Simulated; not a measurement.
## DyAl3: unfolded bands

The structure is cubic, space group Pm-3m (No. 221). The conventional cell has a = 4.229 Å, b = 4.229 Å, c = 4.229 Å, α = 90.00°, β = 90.00°, γ = 90.00°. Nearest to Dy lie 12 Al at 2.99 Å. Nearest to Al lie 8 Al at 2.99 Å and 4 Dy at 2.99 Å. Farther neighbours are not listed.

```
method                                                                                                  : DFT, LDA+U, plane-wave PAW, default files, scalar-relativistic
program                                                                                                 : unnamed code
settings                                                                                                : cutoff 420 eV, 8×8×8 k-mesh, Fermi-Dirac occupations, smearing width 0.05 eV, collinear spin, photon energies (21.2, 150, 400, 1486.7, 5950) eV, gaussian fwhm 0.15 eV, lorentzian fwhm at zero 0.05 eV, lorentzian slope 0.03 eV per eV, sample temperature 20 K, light linear, analyser angle 10 deg from the beam (unpolarised) or the polarisation (linear), emission gaussian fwhm 0.2 eV, DOS k mesh 12×12×12, DOS method tetrahedron, spectral half width 0.05 eV, supercell matrix ([-1, 1, 1], [1, -1, 1], [1, 1, -1]), paw, starting moments 5 0 0 0 μB
cost                                                                                                    : 1 run, 13 s in all on 4 threads of AMD EPYC 9R14 (Zen 4), shared host (the runs of this entry)
notes                                                                                                   : In doubt: a part-filled 4f shell, where there is one, can sit in one of many states, so energies may not be the lowest and differences between runs may mislead; derivatives with an open 4f shell can jump between states, which bears on forces and vibrations. The run is spin-polarised, with a total moment of 5.11 μB a cell (absolute 5.18). The program’s warnings: filled band counts differ across k points and given moment on shells. The Dy 5d share drops to 0 % at 150 eV: its radial node makes the dipole matrix element pass through a Cooper minimum near there. [rest of the remark cut]
least gap of the main run, on its meshes and path                                                       : under 0.05 eV or none
weight of the stored levels near the edges (6 eV each way at most) held by levels of under half a state : 68 %, in 19.7 levels a point
strongest listed peak within 13 eV of the zero, at 1486.7 eV                                            : 8.4 eV binding, mostly Dy 4f
strongest listed peak within 13 eV of the zero, at 21.2 eV                                              : 1.7 eV binding, mostly Dy 5d
Dy 4f centre of the filled part                                                                         : -7.28 eV (9.0 states an atom)
```

In DyAl3, 7 % of the unfolded weight of the stored levels near the edges (6 eV each way at most) lies in levels of weight 0.8 or more, which follow one band of the small cell, and 68 % in levels under 0.5; close or degenerate levels can share a band's weight without a visible splitting, and the cell has no clear gap on its mesh. At 21.2 eV the valence spectrum has its highest listed peaks within 10.8 eV at 0.6 eV (Dy 5d), 1.7 eV (Dy 5d), 4.5 eV (mixed, Dy 5d leading), 7.5 eV (Dy 4f) and 8.4 eV (Dy 4f).

### Ti3Sn: unfolded bands

It takes space group Pm-3m (No. 221, cubic). The conventional cell has a = 4.157 Å, b = 4.157 Å, c = 4.157 Å, α = 90.00°, β = 90.00°, γ = 90.00°. Nearest to Sn lie 12 Ti at 2.94 Å. Nearest to Ti lie 4 Sn at 2.94 Å and 8 Ti at 2.94 Å. Farther neighbours are not listed.

```xyz
4
Lattice="4.1569 0.0000 0.0000 0.0000 4.1569 0.0000 0.0000 0.0000 4.1569" Properties=species:S:1:pos:R:3 pbc="T T T"
Sn    0.0000    0.0000    0.0000
Ti    0.0000    2.0785    2.0785
Ti    2.0785    0.0000    2.0785
Ti    2.0785    2.0785    0.0000
```

```
method                                                                                                  : DFT, r2SCAN, plane-wave PAW, default files, scalar-relativistic
program                                                                                                 : unnamed code
settings of one run                                                                                     : cutoff 500 eV, 8×8×8 k-mesh, Fermi-Dirac occupations, smearing width 0.05 eV, photon energies (21.2, 150, 900, 1486.7, 5414.7) eV, gaussian fwhm 0.1 eV, lorentzian fwhm at zero 0.2 eV, sample temperature 300 K, light linear, analyser angle 54.7 deg from the beam (unpolarised) or the polarisation (linear), emission gaussian fwhm 0.5 eV, DOS k mesh 12×12×12, DOS method tetrahedron, spectral half width 0.15 eV, supercell matrix ([-1, 1, 1], [1, -1, 1], [1, 1, -1]), paw
cost                                                                                                    : 2 runs, 5.5 s in all on 4 threads of AMD EPYC 9R14 (Zen 4), shared host (the runs of this entry)
notes                                                                                                   : At 1486.7 eV the valence spectrum has its highest listed peaks within 13 eV at 0.3 eV (Ti 3d), 0.6 eV (Ti 3d), 1.7 eV (mixed, Ti 3d leading), 2.4 eV (Sn 5p) and 8.2 eV (Sn 5s), and the deeper Sn 4d line at 21.7 eV is higher still (without the spin–orbit splitting that a measurement shows). Spin–orbit coupling is left out, which matters for the heavy atoms here.
least gap of the main run, on its meshes and path                                                       : under 0.05 eV or none
weight of the stored levels near the edges (6 eV each way at most) held by levels of under half a state : 52 %, in 9.5 levels a point
strongest listed peak within 13 eV of the zero, at 1486.7 eV                                            : 2.4 eV binding, mostly Sn 5p
strongest listed peak within 13 eV of the zero, at 21.2 eV                                              : 0.7 eV binding, mostly Ti 3d
Ti 3d centre of the filled part                                                                         : -1.57 eV (2.9 states an atom)
```

In Ti3Sn, 19 % of the unfolded weight of the stored levels near the edges (6 eV each way at most) lies in levels of weight 0.8 or more, which follow one band of the small cell, and 52 % in levels under 0.5; close or degenerate levels can share a band's weight without a visible splitting, and the cell has no clear gap on its mesh. At 21.2 eV the valence spectrum has its highest listed peaks within 10.8 eV at 0.7 eV (Ti 3d), 1.8 eV (Ti 3d) and 2.4 eV (Ti 3d).

[Logs are printed without paths, hosts, clocks, repeated set-up lines and the standing remarks that a program may print on its own settings, such as how far it seeks lower states.]

[Hosts, paths, dates, database ids (printed as entryN), source tags and the programs' standing remarks are cut or masked in the printed files.]

[Maps of the electrostatic potential energy from the program leave out the sawtooth potential of an applied field or a dipole correction, so their vacuum need not be flat; work functions include it.]
